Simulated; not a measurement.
**Sensitivity of the G0W0 gap of SnS2 (I-42d)**

Aim: change settings of a G0W0 run on SnS2 (I-42d) and see what moves.

Program: an electronic-structure code. Level of theory: G0W0 on LDA, plane waves, PAW; PAW set soft_1. Results are calculated unless marked as measured.

**1. Starting point**

The structure is tetragonal, space group I-42d (No. 122). The conventional cell has a = 5.926 Å, b = 5.926 Å, c = 9.822 Å, α = 90.00°, β = 90.00°, γ = 90.00°. Nearest to Sn lie 4 S at 2.41 Å. Nearest to S lie 2 Sn at 2.41 Å. Farther neighbours and most contacts between anions are not listed.

The cell and positions are those that the Materials Project relaxed with its own functionals (PBE, PBE+U or r2SCAN), kept fixed. This is not the form that SnS2 usually takes at ambient conditions.

**2. The base run: 4×4×4 mesh, 476 empty bands, screening to 114 eV, plasmon pole, PAW set soft_1 files**

Now the one-shot GW correction: screening in the RPA, then the self-energy of the levels asked for. This step takes PAW set soft_1 files.

input.yaml

```yaml
crystal:
  lattice:
    - [-2.9632485248, 2.9632485248, 4.9111193577]
    - [2.9632485248, -2.9632485248, 4.9111193577]
    - [2.9632485248, 2.9632485248, -4.9111193577]
  atoms:
    - { symbol: Sn, position: [0.75, 0.25, 0.5] }
    - { symbol: Sn, position: [0.0, 0.0, 0.0] }
    - { symbol: S, position: [0.875, 0.880262, 0.505262] }
    - { symbol: S, position: [0.119738, 0.625, 0.994738] }
    - { symbol: S, position: [0.375, 0.369738, 0.494738] }
    - { symbol: S, position: [0.630262, 0.125, 0.005262] }
kpoints:
  mp_grid: { grid: [4, 4, 4] }
hamiltonian:
  xc: lda
  pseudopotentials: { kind: paw, paw: { folder: soft_1 }, xc_functional: pbe }
scf:
  occupations: { method: fixed }
gw:
  n_empty_bands: 476
  ecut_chi: 114
  qp_bands: [v2, c2]
  qp_kpoints: band_edges
  screening: { model: godby_needs }
```

On the command line:

```bash
$ dft run input.yaml --threads 2 --pin off --max-ram 73728MiB --backend cuda --events-out ev --progress --plain --runs-dir out --devices 1 --max-vram 13GiB
```

Numbers of over 12 decimals in the logs are rounded to 6 here.

The program printed:

```text
GPUs: using 1 of 1 available (devices: 1).
Engine: dft, x86_64-unknown-linux-gnu
Pseudopotentials: kind: paw
Pseudopotential: Sn, paw, valence charge 14, recommended cutoff 420 eV (normal), soft_1/Sn.paw
Pseudopotential: S, paw, valence charge 6, recommended cutoff 420 eV (normal), soft_1/S.paw
Functional definition: SPW92
  exchange = slater_x
  correlation = pw_c
device memory: the entry about to start is reckoned to put 1.5 GiB on a device that reports 37.2 GiB free (of which the cap on the GPU budget leaves the run 13.0 GiB)
GPU FFT provider: cuFFT
GPU libraries: cuBLAS 13.8.2, cuFFT 12.4.0, cuSOLVER 12.3.4
Crystal: 6 atoms, lattice volume = 172.495 Å³
Basis set: ecut = 420 eV, 3365 PW (Γ)
Bands: 32, of which v1, the nominal top of the filled ones, is band 26 counted from 1 (25 counted from 0)
Symmetry: 8 space group operations
Space group: I-42d (ITA 122), of the structure as read, at distance tolerance 5.6e-5 Å
k-points: 13 of 64 (time reversal used)
Non-local potential: Sn, projectors of the file, l = 0: 2, l = 1: 2, l = 2: 2, l = 3: 1
Non-local potential: S, projectors of the file, l = 0: 2, l = 1: 2, l = 2: 1
PAW form: soft (Blöchl's): semilocal exchange-correlation on the pseudo side does not see the compensation charge
PAW frozen core: Sn, regenerated for the run's functional, and the local potential with it (the file was generated under x = pbe(κ = 0.804, μ = 0.219515), c = pbe(β = 0.066725))
PAW frozen core: S, regenerated for the run's functional, and the local potential with it (the file was generated under x = pbe(κ = 0.804, μ = 0.219515), c = pbe(β = 0.066725))
PAW one-centre angular grid: Sn, 590 points (default); XC on 64 Gauss nodes
PAW one-centre angular grid: S, 110 points (default); XC on 64 Gauss nodes
Initial density: superposition of atomic densities (chi_scale 0.1, normalization cell, long waves kept (reshape's long-wave potential 0.02 eV rms))
Initial wavefunctions: pseudopotential atomic-orbital guess
GPU buffer pool allocated for 91125 grid points (all kernels)
GPU transforms: local potential and band sums: pruned to the plane-wave sphere, on 45×45×45
Functional: x = slater, c = lda
SCF iter   1: F=—  HF=-15239.300609 eV  |F-HF|=—  |Δ(HF+E_count)|=         —  Δρ=2.85e-2  dr2=1.44e0  ethr=3.10e-3  ⟨swp⟩=5.0  Hψ=1775  notcnv=0  defer=23
preconditioner: auto → Resta (q_TF=auto, 2.234 Å⁻¹)  ε∞=4.2  [insulator: Δε(μ)=1.842 eV  Ē_g=8.959 eV  n_scr=34 (ndim 8)  ℏωp=16.0 eV  f_vac=0.012  ε∞_Penn≈4.2]
SCF iter   2: F=—  HF=-15238.912902 eV  |F-HF|=—  |Δ(HF+E_count)|=   3.88e-1  Δρ=1.51e-2  dr2=3.86e-1  ethr=2.77e-3  ⟨swp⟩=2.0  Hψ=542  notcnv=0  defer=44
SCF iter   3: F=—  HF=-15238.806538 eV  |F-HF|=—  |Δ(HF+E_count)|=   1.06e-1  Δρ=2.35e-3  dr2=1.28e-2  ethr=7.43e-4  ⟨swp⟩=2.5  Hψ=586  notcnv=0  defer=52
[...]
NSCF: frozen V_eff on 1 k-points
SCF converged after 8 iterations
Free energy (F): -15238.806307 eV
Harris-Foulkes:  -15238.806307 eV  (|F-HF|=1.62e-8)
Internal energy: -15238.806307 eV  (E = F + TS)
E sigma→0 (E₀):  -15238.806307 eV
Fermi energy:    3.550109 eV
--- Per-component energies (eV) ---
  E_band       = -387.626624
  E_kinetic    = 756.813971
  E_local      = -3917.714705  (includes V_loc(G=0)·N_el)
  E_nonlocal   = 442.925953
  E_hartree    = 1757.703097
  E_xc         = -597.801161
  E_vxc        = -487.827932  (∫ρ·V_xc dr)
  E_paw        = -10761.956038  (= ΣΔE_a)
  E_vpaw       = -697.230592  (= ΣTr[D̂ρ^β])
  E_aug_tail   = 0.000562  (compensation charges beyond the density's cutoff)
  E_ewald      = -2920.240559
  E_core_change = 1.462573  (= ΣΔE_core)
  E_smearing   = -0.000000  (= −TS)
  E_closure    = 0.000000  (closes the sum)
  Σ components = -15238.806307   (vs F -15238.806307, Δ=0.00e0)
--- Band table (eV; the first three rows and the last of 13) ---
  k-point 0: bands = [... 22 lower, 2.1501, 3.2847, 3.2847, 3.5501, 5.2632, 6.4729, 6.7026, 8.6523, ... 2 higher]
  k-point 1: bands = [... 22 lower, 2.5171, 2.9135, 3.1152, 3.2363, 5.9912, 6.4665, 7.4413, 8.2277, ... 2 higher]
  k-point 2: bands = [... 22 lower, 2.9124, 2.9124, 3.3698, 3.3698, 5.9165, 5.9165, 7.9534, 7.9534, ... 2 higher]
  k-point 12: bands = [... 22 lower, 2.0807, 2.0807, 3.1747, 3.1747, 6.0712, 6.0712, 6.8146, 6.8146, ... 2 higher]
--- G₀W₀: ω_p = 20.3878 eV, 64 q-points, 476 empty bands' worth ---
  eigenvalues of the whole cell's RPA ε∞ on this k-mesh (on a slab, of 1 + 4πα/V) = 5.3681, 5.3681, 5.8477; static W/v taken at q = 0 is 0.181131
  GN-PPA: 4922450/14611747 pairs with Re ω̃² < 0 across q-mesh
  bands read: the sum over 502 bands ends inside a degenerate multiplet in 1 slot, whose members it reads at an even weight; the widest, k=8: bands 502 to 503 (counted from 1) at 1/2 each
  gw.qp_kpoints: band_edges: 13 of 13 stored k-points solved, in 1 pass; an edge of the gap read off the rows below is read off those points alone
    ik  band        ε_KS         Σx   Σc(E_QP)       V_xc       Z   E_QP_lin       E_QP  E_QP is
     0    25      3.2847   -18.1070     2.1265   -15.4136  0.7586     2.7150     2.7178  root
     0    26      3.5501   -18.3337     2.1423   -15.6308  0.7590     2.9870     2.9896  root
     0    27      5.2632   -10.2522    -3.3601   -14.3330  0.7864     5.9869     5.9839  root
     0    28      6.4729    -9.7380    -3.8575   -14.4477  0.7831     7.3304     7.3251  root
     1    25      3.1152   -17.6658     2.3335   -14.7138  0.7580     2.4932     2.4967  root
     1    26      3.2363   -17.9157     2.3050   -14.9941  0.7572     2.6165     2.6197  root
     1    27      5.9912   -11.3704    -3.6063   -15.8047  0.7760     6.8240     6.8193  root
     1    28      6.4665   -10.2317    -3.8680   -14.9651  0.7819     7.3372     7.3318  root
[...]
12    25      3.1747   -17.8362     2.5808   -14.5807  0.7544     2.4953     2.5000  root
    12    26      3.1747   -17.8362     2.5808   -14.5807  0.7544     2.4953     2.5000  root
    12    27      6.0712   -10.4315    -3.7778   -15.0910  0.7851     6.9579     6.9529  root
    12    28      6.0712   -10.4315    -3.7778   -15.0910  0.7851     6.9579     6.9529  root
```

Run time: 60 s. Hardware: 1 × NVIDIA H100 80GB HBM3 (shared by 6 runs) with 2 threads of AMD EPYC 7R13 (Zen 3), shared host; peak memory 2.9 GiB.

Reading the cycles: dr2 is the Hartree energy of the density residual (eV), the measure of convergence; HF is the Harris–Foulkes estimate of the energy, which meets the free energy F at convergence.

Numbers from this step:

```yaml
bands_summed: 502
plasmon_pole_fit_frequency: 20.39 eV
rpa_eps_infinity_on_this_mesh_eigenvalues: 5.368, 5.368, 5.848
plane_waves_in_the_screening_matrix: 485
q_points_in_the_mesh: 64
g0w0_gap_on_the_mesh: 2.994 eV
k_of_the_valence_top: 0, 0, 0
k_of_the_conduction_bottom: 0, 0, 0
starting_gap_on_the_mesh: 1.713 eV
z_at_the_valence_top: 0.7590
z_at_the_conduction_bottom: 0.7864
least_direct_g0w0_gap_on_the_computed_points: 2.994 eV
```

The gap on the mesh goes from 1.71 eV to 2.99 eV, a correction of +1.28 eV. Between the two edge states, bare exchange in place of the xc potential would open the gap by 6.78 eV, and correlation takes back 5.50 eV.

**3. Variant: plasmon pole at a typed frequency**

input.yaml, as its differences from that of step 2:

```diff
@@ -20,4 +20,4 @@
 gw:
-  n_empty_bands: 476
-  ecut_chi: 114
+  n_empty_bands: 391
+  ecut_chi: 100
   qp_bands: [v2, c2]
@@ -25 +25,2 @@
   screening: { model: godby_needs }
+  plasmon_pole_fit_frequency: 15
```

The program printed:

```text
GPUs: using 1 of 1 available (devices: 1).
[...]
GPU FFT provider: cuFFT
GPU libraries: cuBLAS 13.8.2, cuFFT 12.4.0, cuSOLVER 12.3.4
Crystal: 6 atoms, lattice volume = 172.495 Å³
Basis set: ecut = 420 eV, 3365 PW (Γ)
Bands: 32, of which v1, the nominal top of the filled ones, is band 26 counted from 1 (25 counted from 0)
[... 1 set-up line as in the run before ...]
[...]
k-points: 13 of 64 (time reversal used)
[...]
GPU buffer pool allocated for 91125 grid points (all kernels)
[...]
SCF iter   1: F=—  HF=-15239.300609 eV  |F-HF|=—  |Δ(HF+E_count)|=         —  Δρ=2.85e-2  dr2=1.44e0  ethr=3.10e-3  ⟨swp⟩=5.0  Hψ=1775  notcnv=0  defer=23
[...]
SCF iter   8: F=-15238.806307 eV  HF=-15238.806307 eV  |F-HF|=1.62e-8  |Δ(HF+E_count)|=   1.11e-7  Δρ=4.93e-6  dr2=4.93e-8  ethr=1.92e-10  ⟨swp⟩=11.2  Hψ=2199  notcnv=0
SCF 1 converged in 8 iterations: F = -15238.806307 eV  dr2 = 4.93e-8
[...]
NSCF: frozen V_eff on 13 k-points, pencils in batches of 32, up to order 128
[...]
NSCF: frozen V_eff on 13 k-points
G₀W₀ screening: q 1/13
[... further progress lines ...]
[...]
SCF converged after 8 iterations
Free energy (F): -15238.806307 eV
[...]
Internal energy: -15238.806307 eV  (E = F + TS)
E sigma→0 (E₀):  -15238.806307 eV
Fermi energy:    3.550109 eV
[...]
--- Band table (eV; the first three rows and the last of 13) ---
  k-point 0: bands = [... 22 lower, 2.1501, 3.2847, 3.2847, 3.5501, 5.2632, 6.4729, 6.7026, 8.6523, ... 2 higher]
  k-point 1: bands = [... 22 lower, 2.5171, 2.9135, 3.1152, 3.2363, 5.9912, 6.4665, 7.4413, 8.2277, ... 2 higher]
  k-point 2: bands = [... 22 lower, 2.9124, 2.9124, 3.3698, 3.3698, 5.9165, 5.9165, 7.9534, 7.9534, ... 2 higher]
  k-point 12: bands = [... 22 lower, 2.0807, 2.0807, 3.1747, 3.1747, 6.0712, 6.0712, 6.8146, 6.8146, ... 2 higher]
--- G₀W₀: ω_p = 15.0000 eV, 64 q-points, 391 empty bands' worth ---
[...]
GN-PPA: 3326686/9779969 pairs with Re ω̃² < 0 across q-mesh
[...]
0    25      3.2847   -18.1070     2.2269   -15.4136  0.7508     2.8163     2.8182  root
     0    26      3.5501   -18.3337     2.2415   -15.6308  0.7516     3.0868     3.0888  root
     0    27      5.2632   -10.2522    -3.2877   -14.3330  0.7799     6.0604     6.0564  root
     0    28      6.4729    -9.7380    -3.7863   -14.4477  0.7756     7.4031     7.3962  root
     1    25      3.1152   -17.6658     2.4321   -14.7138  0.7497     2.5926     2.5953  root
     1    26      3.2363   -17.9157     2.4054   -14.9941  0.7491     2.7175     2.7201  root
     1    27      5.9912   -11.3704    -3.5293   -15.8047  0.7691     6.9021     6.8963  root
     1    28      6.4665   -10.2317    -3.7952   -14.9651  0.7746     7.4115     7.4045  root
[...]
12    25      3.1747   -17.8362     2.6823   -14.5807  0.7457     2.5980     2.6015  root
    12    26      3.1747   -17.8362     2.6823   -14.5807  0.7457     2.5980     2.6015  root
    12    27      6.0712   -10.4315    -3.7029   -15.0910  0.7780     7.0347     7.0278  root
    12    28      6.0712   -10.4315    -3.7029   -15.0910  0.7780     7.0347     7.0278  root
```

Wall time 55 s (1 × NVIDIA H100 80GB HBM3 (shared by 6 runs) with 2 threads); peak memory 2.4 GiB; 73 s of CPU time.

The G0W0 gap on the mesh is 2.968 eV.

Against the base:

```csv
setting,base,variant
empty bands,476,391
screening cutoff (eV),114,100
plasmon pole fit frequency,-,15
```

```
                                    quantity  variant   base
                    starting gap on the mesh    1.713  1.713
                        G0W0 gap on the mesh    2.968  2.994
least direct G0W0 gap on the computed points    2.968  2.994
                        Z at the valence top    0.752  0.759
                  Z at the conduction bottom    0.780  0.786
```

**4. Outcome**

* base: 2.99 eV, 60 s
* plasmon pole at a typed frequency: 2.97 eV, 55 s

**Reading.** Plasmon pole at a typed frequency: the gap moves by −0.03 eV. The variant differs from the base in empty bands, screening cutoff and plasmon pole fit frequency together, so the change can't be laid to one of them. All runs here use a coarse mesh and modest cutoffs; they test settings and are not final values. The many-body steps are scalar-relativistic: spin-orbit coupling is not in them.

[Paths, hosts, dates, memory and timing lines, banners, echoed tables and standing remarks are left out of the program output.]

[Logs are printed without paths, hosts, clocks, repeated set-up lines and the standing remarks that a program may print on its own settings, such as how far it seeks lower states.]

[Runs of the session that timed out or met a known fault of the program may be left out.]

[Cells called generated may have been cut or substituted from an entry of the Crystallography Open Database or the Materials Project.]

[Hosts, paths, dates, database ids (printed as entryN), source tags and the programs' standing remarks are cut or masked in the printed files.]
